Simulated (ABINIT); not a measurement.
# Ba2H3I (P-3m1): G0W0 with and without spin-orbit coupling

Aim: spinor G0W0 for Ba2H3I (P-3m1) beside the scalar-relativistic result.

Calculated with ABINIT 10.8.3; PBEsol and many-body steps on it, plane waves.

## 1. Starting point

The structure is trigonal, space group P-3m1 (No. 164). The conventional cell has a = 4.536 Å, b = 4.536 Å, c = 8.120 Å, α = 90.00°, β = 90.00°, γ = 120.00°. Nearest to Ba lie 7 H at 2.64 to 3.02 Å and 3 I at 3.66 Å. Nearest to H lie 4 Ba at 2.64 to 2.67 Å. H has 6 H at 2.87 Å and 6 Ba at 3.02 Å nearest. I has 6 Ba at 3.66 Å nearest. Farther neighbours and most contacts between anions are not listed.

The cell and positions are those that the Materials Project relaxed with its own functionals (PBE, PBE+U or r2SCAN), kept fixed. Spin-orbit coupling is left out unless a step names it.

## 2. Empty states on the mesh, 3×3×1 mesh, 93 bands

This step: ABINIT 10.8.3; DFT, PBEsol, plane waves, norm-conserving pseudopotentials.

The sums over transitions need many empty states on a uniform mesh; this step solves for them.

File run.abi:

```
acell 3*1.0 Angstrom
rprim 
  4.536403231722 0.000000000020 0.000000000000
  -2.268201615878 3.928640440471 0.000000000000
  0.000000000000 0.000000000000 8.119554120000
ntypat 3
znucl 56 1 53
natom 6
typat 1 1 2 2 2 3
xred 
  0.666666666667 0.333333333333 0.684719380000
  0.333333333333 0.666666666667 0.315280620000
  0.666666666667 0.333333333333 0.356100520000
  0.333333333333 0.666666666667 0.643899480000
  0.000000000000 0.000000000000 0.500000000000
  0.000000000000 0.000000000000 0.000000000000
pp_dirpath "pseudos"
pseudos "Ba.upf, H.upf, I.upf"
ecut 32
ngkpt 3 3 1
nshiftk 1
shiftk 0 0 0
kptopt 1
chksymbreak 0
iscf -2
irdden 1
istwfk *1
nband 93
nbdbuf 8
tolwfr 1e-09
nstep 60
prtvol 0
indata_prefix "in"
outdata_prefix "out"
tmpdata_prefix "tmp"
```

The run is started by

```console
$ OMP_NUM_THREADS=1 mpirun -n 4 abinit run.abi > log
```

Numbers of over 12 decimals in the logs are rounded to 6 here.

The program printed:

```text
.Version 10.8.3 of ABINIT. v10.8.2 released Aug 2026.

 Symmetries : space group P-3 m 1 (#164); Bravais hP (primitive hexag.)
[... echo of the input left out ...]
== DATASET  1 ==================================================================
-   mpi_nproc: 4, omp_nthreads: 1 (-1 if OMP is not activated)
-    --> not optimal distribution: autoparal keyword recommended in input file <--

--- !DatasetInfo
iteration_state: {dtset: 1, }
dimensions: {natom: 6, nkpt: 3, mband: 93, nsppol: 1, nspinor: 1, nspden: 1, mpw: 8451, }
cutoff_energies: {ecut:  32.0, pawecutdg:  -1.0, }
[...]
1.10305    1.10305    1.14744    1.14744    1.15007    1.17738    1.18521    1.18521
   1.19982    1.20445    1.20445    1.23293    1.23485    1.24510    1.24510    1.25545
   1.26314    1.26314    1.27285    1.27285    1.27949
 prteigrs : prtvol=0 or 1, do not print more k-points.

== END DATASET(S) ==============================================================
================================================================================

 -outvars: echo values of variables after computation  --------
            nband          93
             nkpt           3
          spgroup         164
 [... the other variables as echoed above ...]

 Calculation completed.
```

The job ended after 85 s (4 MPI ranks of Arm Neoverse N1, shared host; peak memory 0.36 GiB; 5.4 min of CPU time).

Numbers from this step:

- gap: 2.408 eV
- k of the valence top: 0, 0, 0
- k of the conduction bottom: 0.3333, 0.3333, 0
- least direct gap: 2.573 eV
- k points computed: 3
- lowest point of the top converged band, above the valence top: 29.12 eV

On this mesh the gap is 2.408 eV.

The density comes from a self-consistent run that is not shown.

## 3. Screening, 3×3×1 mesh, 85 bands, screening to 98 eV

The RPA dielectric matrix is built and inverted for each q.

This step: RPA screening on PBEsol, plane waves, norm-conserving pseudopotentials.

run.abi, as its differences from that of step 2:

```diff
@@ -24,10 +24,11 @@
 chksymbreak 0
-iscf -2
-irdden 1
 istwfk *1
-nband 93
-nbdbuf 8
-tolwfr 1e-09
-nstep 60
-prtvol 0
+occopt 1
+irdwfk 1
+optdriver 3
+nband 85
+ecuteps 3.6
+inclvkb 0
+awtr 1
+symchi 1
 indata_prefix "in"
```

The program printed:

```text
.Version 10.8.3 of ABINIT. v10.8.2 released Aug 2026.

 Symmetries : space group P-3 m 1 (#164); Bravais hP (primitive hexag.)
[... echo of the input left out ...]
== DATASET  1 ==================================================================
-   mpi_nproc: 4, omp_nthreads: 1 (-1 if OMP is not activated)

--- !DatasetInfo
iteration_state: {dtset: 1, }
dimensions: {natom: 6, nkpt: 3, mband: 85, nsppol: 1, nspinor: 1, nspden: 1, mpw: 8451, }
cutoff_energies: {ecut:  32.0, pawecutdg:  -1.0, }
electrons: {nelect:   3.00000000E+01, charge:   0.00000000E+00, occopt:   1.00000000E+00, tsmear:   1.00000000E-02, }

 SCREENING: Calculation of the susceptibility and dielectric matrices

 Based on a program developped by R.W. Godby, V. Olevano, G. Onida, and L. Reining.
 Incorporated in ABINIT by V. Olevano, G.-M. Rignanese, and M. Torrent.
.Using double precision arithmetic ; gwpc =  8

[... cell and pseudopotentials left out ...]
--------------------------------------------------------------------------------

 ==== K-mesh for the wavefunctions ====
 Number of points in the irreducible wedge :     3
[... list of points left out ...]
 Together with 12 symmetry operations and time-reversal symmetry
 yields     9 points in the full Brillouin Zone.

 ==== Q-mesh for the screening function ====
 Number of points in the irreducible wedge :     3
[... list of points left out ...]
 Together with 12 symmetry operations and time-reversal symmetry
 yields     9 points in the full Brillouin Zone.

 setmesh: FFT mesh size selected  =    25x   25x   54
          total number of points  =        33750

 vcoul_init : cutoff-mode = AUXILIARY_FUNCTION
 q-points for optical limit:   1
     1)      0.000010    0.000020    0.000030

- screening: taking advantage of time-reversal symmetry
- Maximum band index for partially occupied states nbvw = 15
- Remaining bands to be divided among processors   nbcw = 70
- Number of bands treated by each node ~17

 Number of electrons calculated from density =   30.0000; Expected =   30.0000
 average of density, n =  0.030721
 r_s =    1.9807
 omega_plasma =   16.9073 [eV]

 calculating chi0 at frequencies [eV] :
  1    0.000000E+00    0.000000E+00
  2    0.000000E+00    1.690732E+01

--------------------------------------------------------------------------------
  q-point number  1        q = ( 0.000000, 0.000000, 0.000000) [r.l.u.]
--------------------------------------------------------------------------------
[... chi0 elements left out ...]
 For q-point:  0.000010 0.000020 0.000030
  dielectric constant =   4.5298
  dielectric constant without local fields =   5.1412

  Average fulfillment of the sum rule on Im[epsilon] for q-point    1 :     77.71  [%]
[... wings left out ...]
  q-point number  2        q = ( 0.333333, 0.000000, 0.000000) [r.l.u.]
--------------------------------------------------------------------------------
[... chi0 elements left out ...]
  Average fulfillment of the sum rule on Im[epsilon] for q-point    2 :     83.92  [%]

 [... 1 further q-points ...]
```

It took 18 s on 4 MPI ranks; peak memory 0.56 GiB.

Numbers from this step:

| Property | Result |
| --- | --- |
| ε∞ with local fields, on this mesh, along the program's q direction | 4.530 |
| the same without local fields | 5.141 |
| plasma frequency | 16.91 eV |
| plane waves in the screening matrix | 337 |

Local fields lower ε∞ by 12 %. On a Γ-centred mesh this coarse the value itself is usually too large, while a short band sum pulls it down.

## 4. Scalar-relativistic

The self-energy is evaluated for the states that the input lists, and the levels follow from it, in one-shot runs by the linearised quasiparticle equation.

This step: G0W0 on PBEsol, plane waves, norm-conserving pseudopotentials.

run.abi, as its differences from that of step 3:

```diff
@@ -27,8 +27,17 @@
 irdwfk 1
-optdriver 3
+optdriver 4
 nband 85
+gwcalctyp 0
+ecutsigx 32
+symsigma 1
+nkptgw 2
+kptgw 
+  0.0000000000 0.0000000000 0.0000000000
+  0.3333333333 0.3333333333 0.0000000000
+bdgw 
+  14 18
+  14 17
 ecuteps 3.6
-inclvkb 0
-awtr 1
-symchi 1
+irdscr 1
+ppmodel 1
 indata_prefix "in"
```

The program printed:

```text
.Version 10.8.3 of ABINIT. v10.8.2 released Aug 2026.

 Symmetries : space group P-3 m 1 (#164); Bravais hP (primitive hexag.)
[... echo of the input left out ...]
== DATASET  1 ==================================================================
-   mpi_nproc: 4, omp_nthreads: 1 (-1 if OMP is not activated)

--- !DatasetInfo
iteration_state: {dtset: 1, }
dimensions: {natom: 6, nkpt: 3, mband: 85, nsppol: 1, nspinor: 1, nspden: 1, mpw: 8451, }
cutoff_energies: {ecut:  32.0, pawecutdg:  -1.0, }
electrons: {nelect:   3.00000000E+01, charge:   0.00000000E+00, occopt:   1.00000000E+00, tsmear:   1.00000000E-02, }

 SIGMA: Calculation of the GW corrections

 Based on a program developped by R.W. Godby, V. Olevano, G. Onida, and L. Reining.
 Incorporated in ABINIT by V. Olevano, G.-M. Rignanese, and M. Torrent.
.Using double precision arithmetic ; gwpc =  8

[... cell and pseudopotentials left out ...]
--------------------------------------------------------------------------------

 ==== K-mesh for the wavefunctions ====
 Number of points in the irreducible wedge :     3
[... list of points left out ...]
 Together with 12 symmetry operations and time-reversal symmetry
 yields     9 points in the full Brillouin Zone.

 ==== Q-mesh for screening function ====
 Number of points in the irreducible wedge :     3
[... list of points left out ...]
 Together with 12 symmetry operations and time-reversal symmetry
 yields     9 points in the full Brillouin Zone.

 vcoul_init : cutoff-mode = AUXILIARY_FUNCTION
 q-points for optical limit:   1
     1)      0.000010    0.000020    0.000030
 setmesh: FFT mesh size selected  =    40x   40x   80
          total number of points  =       128000

 Number of electrons calculated from density =   30.0000; Expected =   30.0000
 average of density, n =  0.030721
 r_s =    1.9807
 omega_plasma =   16.9073 [eV]

 === KS Band Gaps ===
  >>>> For spin  1
   Minimum direct gap =   2.5726 [eV], located at k-point      :   0.0000  0.0000  0.0000
   Fundamental gap    =   2.4086 [eV], Top of valence bands at :   0.0000  0.0000  0.0000
                                       Bottom of conduction at :   0.3333  0.3333  0.0000
 SIGMA fundamental parameters:
 PLASMON POLE MODEL  1
 number of plane-waves for SigmaX                 8427
 number of plane-waves for SigmaC and W            337
 number of plane-waves for wavefunctions          8427
 number of bands                                    85
 number of independent spin polarizations            1
 number of spinorial components                      1
 number of k-points in IBZ                           3
 number of q-points in IBZ                           3
 number of symmetry operations                      12
 number of k-points in BZ                            9
 number of q-points in BZ                            9
 number of frequencies for dSigma/dE                 9
 frequency step for dSigma/dE [eV]                0.25
 number of omega for Sigma on real axis              0
 max omega for Sigma on real axis  [eV]           0.00
 zcut for avoiding poles [eV]                     0.10

 EPSILON^-1 parameters (SCR file):
 dimension of the eps^-1 matrix on file            337
 dimension of the eps^-1 matrix used               337
 number of plane-waves for wavefunctions          8427
 number of bands                                    85
 number of q-points in IBZ                           3
 number of frequencies                               2
 number of real frequencies                          1
 number of imag frequencies                          1

 matrix elements of self-energy operator (all in [eV])

 Perturbative Calculation

--- !SelfEnergy_ee
iteration_state: {dtset: 1, }
kpoint     : [   0.000,    0.000,    0.000, ]
spin       : 1
KS_gap     :    2.573
QP_gap     :    4.002
Delta_QP_KS:    1.429
data: !SigmaeeData |
     Band     E0 <VxcDFT>   SigX SigC(E0)      Z dSigC/dE  Sig(E)    E-E0       E
       14   1.790 -10.733 -13.992   2.444   0.775  -0.291 -11.364  -0.632   1.159
       15   3.946 -10.505 -13.183   1.976   0.775  -0.291 -11.049  -0.544   3.402
       16   6.519  -8.233  -3.914  -3.240   0.820  -0.219  -7.348   0.885   7.404
       17   6.582  -9.396  -4.745  -3.288   0.814  -0.229  -8.287   1.109   7.690
       18   6.582  -9.396  -4.745  -3.288   0.814  -0.229  -8.287   1.109   7.690

--- !SelfEnergy_ee
iteration_state: {dtset: 1, }
kpoint     : [   0.333,    0.333,    0.000, ]
spin       : 1
KS_gap     :    4.213
QP_gap     :    5.839
Delta_QP_KS:    1.627
data: !SigmaeeData |
     Band     E0 <VxcDFT>   SigX SigC(E0)      Z dSigC/dE  Sig(E)    E-E0       E
       14   2.142 -10.852 -14.212   2.518   0.771  -0.297 -11.501  -0.649   1.493
       15   2.142 -10.852 -14.212   2.518   0.771  -0.297 -11.501  -0.649   1.493
       16   6.355  -8.664  -4.196  -3.270   0.816  -0.226  -7.686   0.977   7.332
       17   6.355  -8.664  -4.196  -3.270   0.816  -0.226  -7.686   0.977   7.332

== END DATASET(S) ==============================================================
================================================================================

 -outvars: echo values of variables after computation  --------
           etotal      0.0000000000E+00
            nband          85
             nkpt           3
          spgroup         164
 [... the other variables as echoed above ...]

 Calculation completed.
```

Elapsed: 14 s, on 4 MPI ranks; peak memory 0.7 GiB; 54 s of CPU time.

This step gave:

- G0W0 gap on the points computed: 3.930 eV
- starting gap on the mesh: 2.408 eV
- k of the valence top: 0, 0, 0
- k of the conduction bottom: 0.3333, 0.3333, 0
- Z at the valence top: 0.775
- Z at the conduction bottom: 0.816
- least direct G0W0 gap on the computed points: 4.002 eV

The gap on the mesh goes from 2.41 eV to 3.93 eV, a correction of +1.52 eV.

## 5. Empty states on the mesh, 3×3×1 mesh, 186 bands

This step: DFT, PBEsol with spin-orbit coupling, plane waves, norm-conserving pseudopotentials.

run.abi, as its differences from that of step 4:

```diff
@@ -19,2 +19,3 @@
 ecut 32
+nspinor 2
 ngkpt 3 3 1
@@ -24,20 +25,10 @@
 chksymbreak 0
+iscf -2
+irdden 1
 istwfk *1
-occopt 1
-irdwfk 1
-optdriver 4
-nband 85
-gwcalctyp 0
-ecutsigx 32
-symsigma 1
-nkptgw 2
-kptgw 
-  0.0000000000 0.0000000000 0.0000000000
-  0.3333333333 0.3333333333 0.0000000000
-bdgw 
-  14 18
-  14 17
-ecuteps 3.6
-irdscr 1
-ppmodel 1
+nband 186
+nbdbuf 16
+tolwfr 1e-09
+nstep 60
+prtvol 0
 indata_prefix "in"
```

The program printed:

```text
.Version 10.8.3 of ABINIT. v10.8.2 released Aug 2026.

 Symmetries : space group P-3 m 1 (#164); Bravais hP (primitive hexag.)
[... echo of the input left out ...]
== DATASET  1 ==================================================================
-   mpi_nproc: 4, omp_nthreads: 1 (-1 if OMP is not activated)
-    --> not optimal distribution: autoparal keyword recommended in input file <--

--- !DatasetInfo
iteration_state: {dtset: 1, }
dimensions: {natom: 6, nkpt: 3, mband: 186, nsppol: 1, nspinor: 2, nspden: 1, mpw: 8451, }
cutoff_energies: {ecut:  32.0, pawecutdg:  -1.0, }
[...]
1.23515    1.23515    1.24466    1.24466    1.24566    1.24566    1.25535    1.25535
   1.26127    1.26127    1.26589    1.26590    1.27012    1.27013    1.27357    1.27358
   1.28019    1.28024
 prteigrs : prtvol=0 or 1, do not print more k-points.

== END DATASET(S) ==============================================================
================================================================================

 -outvars: echo values of variables after computation  --------
            nband         186
             nkpt           3
          spgroup         164
 [... the other variables as echoed above ...]

 Calculation completed.
```

It took 7.7 min on 4 MPI ranks; peak memory 0.49 GiB; 30 min of CPU time.

Numbers from this step:

```yaml
gap: 2.382 eV
k_of_the_valence_top: 0, 0, 0
k_of_the_conduction_bottom: 0.3333, 0.3333, 0
least_direct_gap: 2.546 eV
k_points_computed: 3
lowest_point_of_the_top_converged_band_above_the_valence_top: 29.10 eV
```

On this mesh the gap is 2.382 eV.

The density comes from a self-consistent run that is not shown, made with spin-orbit coupling and fully relativistic files.

## 6. Screening, 3×3×1 mesh, 170 bands, screening to 98 eV

This step: RPA screening on PBEsol with spin-orbit coupling, plane waves, norm-conserving pseudopotentials.

run.abi, as its differences from that of step 5:

```diff
@@ -25,10 +25,11 @@
 chksymbreak 0
-iscf -2
-irdden 1
 istwfk *1
-nband 186
-nbdbuf 16
-tolwfr 1e-09
-nstep 60
-prtvol 0
+occopt 1
+irdwfk 1
+optdriver 3
+nband 170
+ecuteps 3.6
+inclvkb 0
+awtr 1
+symchi 1
 indata_prefix "in"
```

The program printed:

```text
.Version 10.8.3 of ABINIT. v10.8.2 released Aug 2026.

 Symmetries : space group P-3 m 1 (#164); Bravais hP (primitive hexag.)
[... echo of the input left out ...]
== DATASET  1 ==================================================================
-   mpi_nproc: 4, omp_nthreads: 1 (-1 if OMP is not activated)

--- !DatasetInfo
iteration_state: {dtset: 1, }
dimensions: {natom: 6, nkpt: 3, mband: 170, nsppol: 1, nspinor: 2, nspden: 1, mpw: 8451, }
cutoff_energies: {ecut:  32.0, pawecutdg:  -1.0, }
electrons: {nelect:   3.00000000E+01, charge:   0.00000000E+00, occopt:   1.00000000E+00, tsmear:   1.00000000E-02, }

 SCREENING: Calculation of the susceptibility and dielectric matrices

 Based on a program developped by R.W. Godby, V. Olevano, G. Onida, and L. Reining.
 Incorporated in ABINIT by V. Olevano, G.-M. Rignanese, and M. Torrent.
.Using double precision arithmetic ; gwpc =  8

[... cell and pseudopotentials left out ...]
--------------------------------------------------------------------------------

 ==== K-mesh for the wavefunctions ====
 Number of points in the irreducible wedge :     3
[... list of points left out ...]
 Together with 12 symmetry operations and time-reversal symmetry
 yields     9 points in the full Brillouin Zone.

 ==== Q-mesh for the screening function ====
 Number of points in the irreducible wedge :     3
[... list of points left out ...]
 Together with 12 symmetry operations and time-reversal symmetry
 yields     9 points in the full Brillouin Zone.

 setmesh: FFT mesh size selected  =    25x   25x   54
          total number of points  =        33750

 vcoul_init : cutoff-mode = AUXILIARY_FUNCTION
 q-points for optical limit:   1
     1)      0.000010    0.000020    0.000030

- screening: taking advantage of time-reversal symmetry
- Maximum band index for partially occupied states nbvw = 30
- Remaining bands to be divided among processors   nbcw = 140
- Number of bands treated by each node ~35

 Number of electrons calculated from density =   30.0000; Expected =   30.0000
 average of density, n =  0.030721
 r_s =    1.9807
 omega_plasma =   16.9073 [eV]

 calculating chi0 at frequencies [eV] :
  1    0.000000E+00    0.000000E+00
  2    0.000000E+00    1.690732E+01

--------------------------------------------------------------------------------
  q-point number  1        q = ( 0.000000, 0.000000, 0.000000) [r.l.u.]
--------------------------------------------------------------------------------
[... chi0 elements left out ...]
 For q-point:  0.000010 0.000020 0.000030
  dielectric constant =   4.5778
  dielectric constant without local fields =   5.1917

  Average fulfillment of the sum rule on Im[epsilon] for q-point    1 :     77.77  [%]
[... wings left out ...]
  q-point number  2        q = ( 0.333333, 0.000000, 0.000000) [r.l.u.]
--------------------------------------------------------------------------------
[... chi0 elements left out ...]
  Average fulfillment of the sum rule on Im[epsilon] for q-point    2 :     83.96  [%]

 [... 1 further q-points ...]
```

The job ended after 85 s (4 MPI ranks; peak memory 1.3 GiB).

Numbers from this step:

| Item | Value |
| --- | --- |
| ε∞ with local fields, on this mesh, along the program's q direction | 4.578 |
| the same without local fields | 5.192 |
| plasma frequency | 16.91 eV |
| plane waves in the screening matrix | 337 |

[end of part 1 of 2]

[Paths, hosts, dates, memory and timing lines, banners, echoed tables and standing remarks are left out of the program output.]

[Logs are printed without paths, hosts, clocks, repeated set-up lines and the standing remarks that a program may print on its own settings, such as how far it seeks lower states.]

[Runs of the session that timed out or met a known fault of the program may be left out.]

[Hosts, paths, dates, database ids (printed as entryN), source tags and the programs' standing remarks are cut or masked in the printed files.]

[G0W0 gaps are taken among the corrected bands and points alone; a level outside them can change the order at an edge.]

[Where the unnamed code stands beside ABINIT at settings called matched, ABINIT's density can come from a denser mesh and the files from another edition; pairs whose starting gaps differed by over 0.03 eV were left out, so agreement reads better than it is.]
